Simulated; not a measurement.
## Optical response of NbC (Niobocarbide)

Aim: the dielectric function of NbC (Niobocarbide), and the optical constants that follow from it.

Method: DFT, PBE, plane-wave PAW, default files, scalar-relativistic, independent-particle optical response without local fields.

### 1. The starting structure

It takes space group Fm-3m (No. 225, cubic). Conventional cell: a = 4.469 Å, b = 4.469 Å, c = 4.469 Å, α = 90.00°, β = 90.00°, γ = 90.00°. Nb has 6 C at 2.23 Å nearest. Nearest to C lie 6 Nb at 2.23 Å. Farther neighbours are not listed.

### 2. Ground state and bands

The self-consistent density comes first; it also tells whether there is a gap, which decides the occupations and the need for a Drude term.

This step: DFT, PBE, plane-wave PAW, default files, scalar-relativistic, ground state.

input.yaml reads:

```yaml
crystal:
  lattice:
    - [0.0, 2.23455, 2.23455]
    - [2.23455, 0.0, 2.23455]
    - [2.23455, 2.23455, 0.0]
  atoms:
    - { symbol: Nb, position: [0.0, 0.0, 0.0] }
    - { symbol: C, position: [0.5, 0.5, 0.5] }
kpoints:
  mp_grid: { grid: [9, 9, 9] }
  band_path:
    path:
      - [[0.0, 0.0, 0.0], [0.5, 0.0, 0.5], [0.5, 0.25, 0.75], [0.375, 0.375, 0.75], [0.0, 0.0, 0.0], [0.5, 0.5, 0.5], [0.625, 0.25, 0.625], [0.5, 0.25, 0.75], [0.5, 0.5, 0.5], [0.375, 0.375, 0.75]]
      - [[0.625, 0.25, 0.625], [0.5, 0.0, 0.5]]
    npoints: 6
scf:
  occupations: { method: fermi_dirac, width: 0.05 }
  n_extra_bands: 6
hamiltonian:
  xc: pbe
  pseudopotentials: { kind: paw }
output:
  forces: true
  stress: true
  populations: true
  write_bands: true
  write_density: true
  write_potential: true
  elf: true
  volumetric_format: npy
```

Launch:

```console
$ dft run input.yaml --threads 4 --pin off --max-ram 8192MiB --backend cpu --events-out ev --progress --plain --runs-dir out
```

Numbers of over 12 decimals in the logs are rounded to 6 here.

Log:

```text
scf.n_extra_bands = 6 over 9 filled bands (N_el = 17.0): the run solves 15 bands
Engine: dft, x86_64-unknown-linux-gnu
Pseudopotentials: kind: paw
Pseudopotential: Nb, paw, valence charge 13, recommended cutoff 420 eV (normal), Nb.paw
Pseudopotential: C, paw, valence charge 4, recommended cutoff 420 eV (normal), C.paw
Functional definition: PBE
  parameter kappa = 0.804
  parameter beta = 0.066725
  exchange = pbe_x(kappa = kappa, mu = beta*pi^2/3)
  correlation = pbe_c(beta = beta)
Crystal: 2 atoms, lattice volume = 22.315 Å³
Basis set: ecut = 420 eV, 411 PW (Γ), exchange–correlation on 48×48×48 points (8 copies of the dense FFT grid, shifted against one another)
Bands: 15, of which v1, the nominal top of the filled ones, is band 9 counted from 1 (8 counted from 0)
Symmetry: 48 space group operations
Space group: Fm-3m (ITA 225), of the structure as read, at distance tolerance 2.8e-5 Å
k-points: 35 of 729
Non-local potential: Nb, projectors of the file, l = 0: 3, l = 1: 2, l = 2: 2, l = 3: 1
Non-local potential: C, projectors of the file, l = 0: 2, l = 1: 2, l = 2: 1
PAW form: soft (Blöchl's): semilocal exchange-correlation on the pseudo side does not see the compensation charge
PAW one-centre angular grid: Nb, 590 points (default); XC on 64 Gauss nodes
PAW one-centre angular grid: C, 110 points (default); XC on 64 Gauss nodes
Initial density: superposition of atomic densities (neutral atoms: chi_scale 0, normalization atom), corrected by the library's trained network
Initial wavefunctions: pseudopotential atomic-orbital guess
Functional: x = pbe(κ = 0.804, μ = 0.219515), c = pbe(β = 0.066725)
SCF iter   1: F=—  HF=-4804.307677 eV  |F-HF|=—  |Δ(HF+E_count)|=         —  Δρ=3.58e-3  dr2=3.16e-3  ethr=1.77e-3  ⟨swp⟩=5.2  Hψ=2880  notcnv=0  defer=1
preconditioner: auto → none  [metal: Δε(μ)=0.027 eV  Ē_g=11.760 eV  σ=0.050 eV  W_gap=0.13  n_scr=8 (ndim 8)  ℏωp=23.6 eV  f_vac=0.000  D(μ)=1.86/eV (n_scr^D=14)  sad-step TF]
SCF iter   2: F=—  HF=-4804.307195 eV  |F-HF|=—  |Δ(HF+E_count)|=   4.83e-4  Δρ=2.61e-3  dr2=1.83e-3  ethr=1.86e-5  ⟨swp⟩=1.3  Hψ=827  notcnv=0  defer=1
SCF iter   3: F=—  HF=-4804.306887 eV  |F-HF|=—  |Δ(HF+E_count)|=   3.07e-4  Δρ=3.11e-4  dr2=2.19e-5  ethr=1.08e-5  ⟨swp⟩=1.6  Hψ=531  notcnv=0  defer=1
SCF iter   4: F=—  HF=-4804.306884 eV  |F-HF|=—  |Δ(HF+E_count)|=   3.66e-6  Δρ=1.03e-4  dr2=1.75e-6  ethr=1.29e-7  ⟨swp⟩=2.1  Hψ=755  notcnv=0  defer=1
SCF iter   5: F=—  HF=-4804.306883 eV  |F-HF|=—  |Δ(HF+E_count)|=   6.07e-7  Δρ=2.51e-5  dr2=1.07e-7  ethr=1.03e-8  ⟨swp⟩=3.0  Hψ=787  notcnv=0  defer=1
SCF iter   6: F=-4804.306883 eV  HF=-4804.306883 eV  |F-HF|=9.43e-10  |Δ(HF+E_count)|=   4.23e-9  Δρ=2.43e-6  dr2=1.32e-9  ethr=5.88e-10  ⟨swp⟩=9.6  Hψ=2905  notcnv=0
SCF 1 converged in 6 iterations: F = -4804.306883 eV  dr2 = 1.32e-9
  greatest PAW one-centre occupation: 0.998 electrons in one spin orbital (limit 2), on the Nb atom at site 0 (counted from 0), in its partial waves of l = 0
NSCF: frozen V_eff on 62 k-points
SCF converged after 6 iterations
Free energy (F): -4804.306883 eV
Harris-Foulkes:  -4804.306883 eV  (|F-HF|=9.43e-10)
Internal energy: -4804.293863 eV  (E = F + TS)
E sigma→0 (E₀):  -4804.300373 eV
Entropy (-TS):   -0.013020 eV (-6.510 meV/atom)
Fermi energy:    18.781725 eV
--- Per-component energies (eV) ---
  E_band       = -32.707349
  E_kinetic    = 484.760022
  E_local      = -700.461099  (includes V_loc(G=0)·N_el)
  E_nonlocal   = 143.866034
  E_hartree    = 213.204680
  E_xc         = -225.262005
  E_vxc        = -274.781246  (∫ρ·V_xc dr)
  E_paw        = -3171.351851  (= ΣΔE_a)
  E_vpaw       = -112.500551  (= ΣTr[D̂ρ^β])
  E_aug_tail   = 0.000013  (compensation charges beyond the density's cutoff)
  E_ewald      = -1549.049658
  E_smearing   = -0.013020  (= −TS)
  E_closure    = 0.000000  (closes the sum)
  Σ components = -4804.306883   (vs F -4804.306883, Δ=0.00e0)
--- Forces (eV/Å), atoms counted from 1 ---
  atom   1  Nb    -0.00000000     0.00000000     0.00000000
  atom   2  C      0.00000000    -0.00000000    -0.00000000
  max |Σ_I F_I| component: 6.25e-30 eV/Å
--- Stress (GPa, compression-positive) ---
        3.369854      -0.000000       0.000000
        0.000000       3.369854       0.000000
        0.000000      -0.000000       3.369854
  P = ⅓ Tr σ = 3.3699 GPa (33.699 kbar)
--- Band table (eV; the first three rows and the last of 35) ---
  k-point 0: bands = [... 5 lower, 17.4983, 17.4983, 17.4983, 18.5653, 18.5653, 18.5653, 19.1635, 19.1635, ... 2 higher]
  k-point 1: bands = [... 5 lower, 16.3514, 16.7210, 16.7210, 18.0275, 18.0275, 19.1389, 21.0920, 21.0920, ... 2 higher]
  k-point 2: bands = [... 5 lower, 14.5750, 15.2789, 15.2789, 18.7791, 18.7791, 19.7761, 23.5051, 23.5051, ... 2 higher]
  k-point 34: bands = [... 5 lower, 13.8322, 14.3889, 14.6463, 19.8506, 20.6863, 22.1045, 23.7684, 24.8173, ... 2 higher]
--- Löwdin populations: 2 sites ---
  site symbol       q [e]
     0     Nb     12.3132
     1      C      4.6403
  spilling = 0.002731 (of n_electrons = 17.000000)
```

It took 5.6 s on 4 threads of Intel Xeon Platinum 8488C (Sapphire Rapids), shared host; peak memory 0.42 GiB.

Reading the cycles: dr2 is the Hartree energy of the density residual (eV), the measure of convergence; HF is the Harris–Foulkes estimate of the energy, which meets the free energy F at convergence.

Read-outs, printed or worked out from the files:

```
free energy         : -4804.3069 eV
Fermi energy        : 18.78 eV
electrons           : 17
symmetry operations : 48
pressure            : 3.370 GPa
volume              : 22.32 Å³
gap on the path     : 0 eV
```

There are states at the Fermi level within the smearing, so the occupations stay smeared and the carriers get a Drude term. The cell is left with a pressure of 3.4 GPa, as it stands unrelaxed at this level.

The electronic bands at the labelled points (eV, zero at the Fermi level; # counts the bands kept):

| point | #1 | #2 | #3 | #4 | #5 | #6 | #7 | #8 |
| --- | --- | --- | --- | --- | --- | --- | --- | --- |
| Γ | -13.42 | -1.28 | -1.28 | -1.28 | -0.22 | -0.22 | -0.22 | 0.38 |
| halfway | -12.02 | -5.32 | -2.96 | -2.09 | -2.09 | 1.13 | 2.82 | 2.82 |
| X | -12.10 | -4.15 | -3.83 | -1.30 | -1.30 | 2.02 | 3.26 | 3.26 |
| halfway | -11.73 | -4.35 | -4.05 | -3.25 | -0.34 | 2.95 | 3.27 | 3.74 |
| W | -11.28 | -4.62 | -4.36 | -4.36 | 1.56 | 1.56 | 3.27 | 5.23 |
| halfway | -11.33 | -4.95 | -4.25 | -3.93 | 0.44 | 2.29 | 3.35 | 5.29 |
| K | -11.37 | -5.13 | -4.20 | -3.48 | -0.29 | 2.52 | 3.45 | 5.60 |
| halfway | -11.53 | -5.39 | -4.37 | -3.87 | -0.03 | 1.87 | 2.14 | 3.68 |
| Γ | -13.42 | -1.28 | -1.28 | -1.28 | -0.22 | -0.22 | -0.22 | 0.38 |
| halfway | -12.00 | -4.65 | -3.80 | -3.80 | 0.26 | 0.26 | 1.18 | 5.33 |
| L | -9.77 | -7.54 | -5.11 | -5.11 | 2.17 | 2.17 | 3.59 | 5.80 |
| halfway | -10.47 | -6.66 | -4.63 | -4.59 | 1.21 | 2.13 | 3.19 | 6.85 |
| U | -11.37 | -5.13 | -4.20 | -3.48 | -0.29 | 2.52 | 3.45 | 5.60 |
| halfway | -11.33 | -4.95 | -4.25 | -3.93 | 0.44 | 2.29 | 3.35 | 5.29 |
| W | -11.28 | -4.62 | -4.36 | -4.36 | 1.56 | 1.56 | 3.27 | 5.23 |
| halfway | -10.62 | -6.41 | -4.55 | -4.47 | 1.38 | 1.73 | 3.24 | 6.71 |
| L | -9.77 | -7.54 | -5.11 | -5.11 | 2.17 | 2.17 | 3.59 | 5.80 |
| halfway | -10.47 | -6.66 | -4.63 | -4.59 | 1.21 | 2.13 | 3.19 | 6.85 |
| K | -11.37 | -5.13 | -4.20 | -3.48 | -0.29 | 2.52 | 3.45 | 5.60 |
| jump to U | -11.37 | -5.13 | -4.20 | -3.48 | -0.29 | 2.52 | 3.45 | 5.60 |
| halfway | -11.89 | -4.36 | -3.95 | -2.21 | -1.16 | 3.07 | 3.29 | 3.34 |
| X | -12.10 | -4.15 | -3.83 | -1.30 | -1.30 | 2.02 | 3.26 | 3.26 |

The electronic bands as a text plot (rows in eV, shown from -8.0 to 8.0 only):

```
    7.7 |*                *  **   **        *              *
    7.0 |       *                      **  ***       **   ***
    6.3 |     ** ***                      *  **     *  * *  * ***
    5.7 |    *      ******               *    ******    *    *
    5.0 |            ***  *    *      *          **           *
    4.3 |  **       *      **
    3.7 |     ***      ***   **     **   **   ***      ***   ***
    3.0 |    *   ******   ***           *  ***   ******   *** ***
    2.3 | *      ** ** *** *******       *********    ********  *
    1.7 |  ** ***     *   *  ** ** *   **  *      ******  *
    1.0 |  ***       **   ***  *    ****    **   *         **
    0.3 |**         *  *       *****  *       * *
   -0.3 |*              **   ** *** **         *             *
   -1.0 |*       ***           *****                          ***
   -1.7 | *   *** *             ** *                            *
   -2.3 | ****     *            ** *                           *
   -3.0 |    *                 *    **                        *
   -3.7 |     ** ****  ***   ***      *       ***            * **
   -4.3 |  **   ***************       **    **********     ******
   -5.0 |    ***      **** **           ****   *** *  *****  **
   -5.7 |                    **        *      *     *
   -6.3 |                 ***               **       *     **
   -7.0 |                               *  *          *   *
   -7.7 |                                **            ***
         Γ       X    W  K        Γ      L     U  W     L   K|U X
```

Electrostatic potential energy in the ac plane of the conventional cell at fractional y = 0.000, with atoms of Nb and C within 0.2 Å of it. With pseudopotentials it is smooth inside the atoms' cores, unlike the true potential.

Ten even steps from '0' (-68 eV) to '9' (18 eV), each cell a mean:
```
01589731589730
24799976899853
77999999999987
99999988999999
89999755689998
46997411269985
04897200158961
15897300158973
68998532479997
99999877799999
89999999999998
56899988999975
12699854699741
01589610489720
```

ELF in the ac plane of the conventional cell at fractional y = 0.000, with atoms of Nb and C within 0.2 Å of it. It is the smooth field of the valence electrons, not physical close to the nuclei.

Values, 14 rows by 14 columns, each cell a mean:
```
0.47 0.72 0.60 0.27 0.57 0.72 0.42 0.30 0.63 0.72 0.36 0.38 0.72 0.57
0.73 0.69 0.39 0.22 0.53 0.75 0.72 0.71 0.76 0.68 0.34 0.26 0.57 0.72
0.42 0.32 0.18 0.21 0.40 0.53 0.57 0.58 0.56 0.47 0.29 0.18 0.26 0.38
0.36 0.35 0.33 0.27 0.21 0.22 0.27 0.28 0.25 0.21 0.23 0.29 0.34 0.36
0.72 0.71 0.61 0.33 0.18 0.39 0.60 0.63 0.52 0.27 0.21 0.47 0.68 0.72
0.53 0.70 0.71 0.35 0.32 0.69 0.72 0.66 0.73 0.52 0.25 0.56 0.76 0.63
0.13 0.53 0.72 0.36 0.42 0.73 0.47 0.26 0.66 0.63 0.28 0.58 0.71 0.30
0.30 0.63 0.72 0.36 0.38 0.72 0.57 0.47 0.72 0.60 0.27 0.57 0.72 0.42
0.71 0.76 0.68 0.34 0.26 0.57 0.72 0.73 0.69 0.39 0.22 0.53 0.75 0.72
0.58 0.56 0.47 0.29 0.18 0.26 0.38 0.42 0.32 0.18 0.21 0.40 0.53 0.57
0.28 0.25 0.21 0.23 0.29 0.34 0.36 0.36 0.35 0.33 0.27 0.21 0.22 0.27
0.63 0.52 0.27 0.21 0.47 0.68 0.72 0.72 0.71 0.61 0.33 0.18 0.39 0.60
0.66 0.73 0.52 0.25 0.56 0.76 0.63 0.53 0.70 0.71 0.35 0.32 0.69 0.72
0.26 0.66 0.63 0.28 0.58 0.71 0.30 0.13 0.53 0.72 0.36 0.42 0.73 0.47
```

### 3. Spectrum

With the density converged, the vertical transitions are summed over the zone.

This step: DFT, PBE, plane-wave PAW, default files, scalar-relativistic, independent-particle optical response without local fields.

input.yaml, the sections that differ from step 2:

```yaml
kpoints:
  mp_grid: { grid: [11, 11, 11] }
scf:
  occupations: { method: fermi_dirac, width: 0.05 }
output:
  optics:
    e_range: [0, 20]
    de: 0.05
    sigma: 0.1
    drude_damping: 0.03
    nscf_kmesh: { grid: [14, 14, 14] }
    bands: { spectra_wanted_up_to: 20 }
# crystal, hamiltonian: as in step 2
```

Log:

```text
[...]
Crystal: 2 atoms, lattice volume = 22.315 Å³
Basis set: ecut = 420 eV, 411 PW (Γ)
Bands: 13, of which v1, the nominal top of the filled ones, is band 9 counted from 1 (8 counted from 0)
Symmetry: 48 space group operations
[...]
k-points: 56 of 1331
[...]
SCF iter   1: F=—  HF=-4804.316733 eV  |F-HF|=—  |Δ(HF+E_count)|=         —  Δρ=4.09e-3  dr2=4.62e-3  ethr=1.77e-3  ⟨swp⟩=5.1  Hψ=8628  notcnv=0  defer=10
automatic band count: the SCF goes on with 17 bands, as 13 were too few: the levels above may hold too much charge
[...]
SCF iter   2: F=—  HF=-4804.316158 eV  |F-HF|=—  |Δ(HF+E_count)|=   5.75e-4  Δρ=3.03e-3  dr2=2.67e-3  ethr=2.72e-5  ⟨swp⟩=1.1  Hψ=1425  notcnv=0  defer=47
[...]
SCF iter   7: F=-4804.315623 eV  HF=-4804.315623 eV  |F-HF|=1.82e-12  |Δ(HF+E_count)|=  6.73e-11  Δρ=2.28e-7  dr2=6.23e-12  ethr=1.00e-12  ⟨swp⟩=5.2  Hψ=3673  notcnv=0
SCF 1 converged in 7 iterations: F = -4804.315623 eV  dr2 = 6.23e-12
[...]
NSCF: frozen V_eff on 104 k-points
output.optics: what the bands over the 23 summed would add to eps1, eps2 and the energy-loss function is held between a lower and an upper bound (6 Lanczos steps). eps1, eps2 and their loss function (loss_summed_bands) are given on every row as the summed bands alone make them. Along an axis, on a row where the two bounds hold the loss function to about 1 % of the greater of itself and 0.5 % of |1/eps|, its cell (loss_completed) is given, with the completed eps1 and eps2 that it is formed of (a cell that is left empty reads nan in the table and null in the record). The two bounds hold it so along every axis on all 400 rows up to 20.000 eV. [rest of the remark cut]
SCF converged after 7 iterations
Free energy (F): -4804.315623 eV
[...]
Internal energy: -4804.310348 eV  (E = F + TS)
E sigma→0 (E₀):  -4804.312985 eV
Entropy (-TS):   -0.005275 eV (-2.637 meV/atom)
Fermi energy:    18.899688 eV
[...]
--- Band table (eV; the first three rows and the last of 56) ---
  k-point 0: bands = [... 5 lower, 17.4935, 17.4935, 17.4935, 18.5732, 18.5732, 18.5732, 19.1581, 19.1581, ... 4 higher]
  k-point 1: bands = [... 5 lower, 16.6477, 16.9983, 16.9983, 17.9678, 17.9678, 19.0208, 20.6711, 20.6711, ... 4 higher]
  k-point 2: bands = [... 5 lower, 15.2322, 15.7652, 15.7652, 18.4400, 18.4400, 19.5373, 22.6192, 22.6192, ... 4 higher]
  k-point 55: bands = [... 5 lower, 13.8671, 14.4546, 14.6045, 19.9159, 20.6174, 22.0871, 24.1886, 24.3084, ... 4 higher]
```

The job ended after 8 s (4 threads; peak memory 1.1 GiB; 28 s of CPU time).

Read-outs, printed or worked out from the files:

* main peak of the optical conductivity above 1 eV, first axis: 7.685 eV
* Drude plasma energy, first axis: 7.494 eV
* bands summed: 23
* spectra valid up to: 26.89 eV
* program's estimate of the k-sum error in Im epsilon: 0.14 %
* electrons in the f-sum: 14.03

(Part 1 of 2 ends here.)

[Logs are printed without paths, hosts, clocks, repeated set-up lines and the standing remarks that a program may print on its own settings, such as how far it seeks lower states.]

[Hosts, paths, dates, database ids (printed as entryN), source tags and the programs' standing remarks are cut or masked in the printed files.]
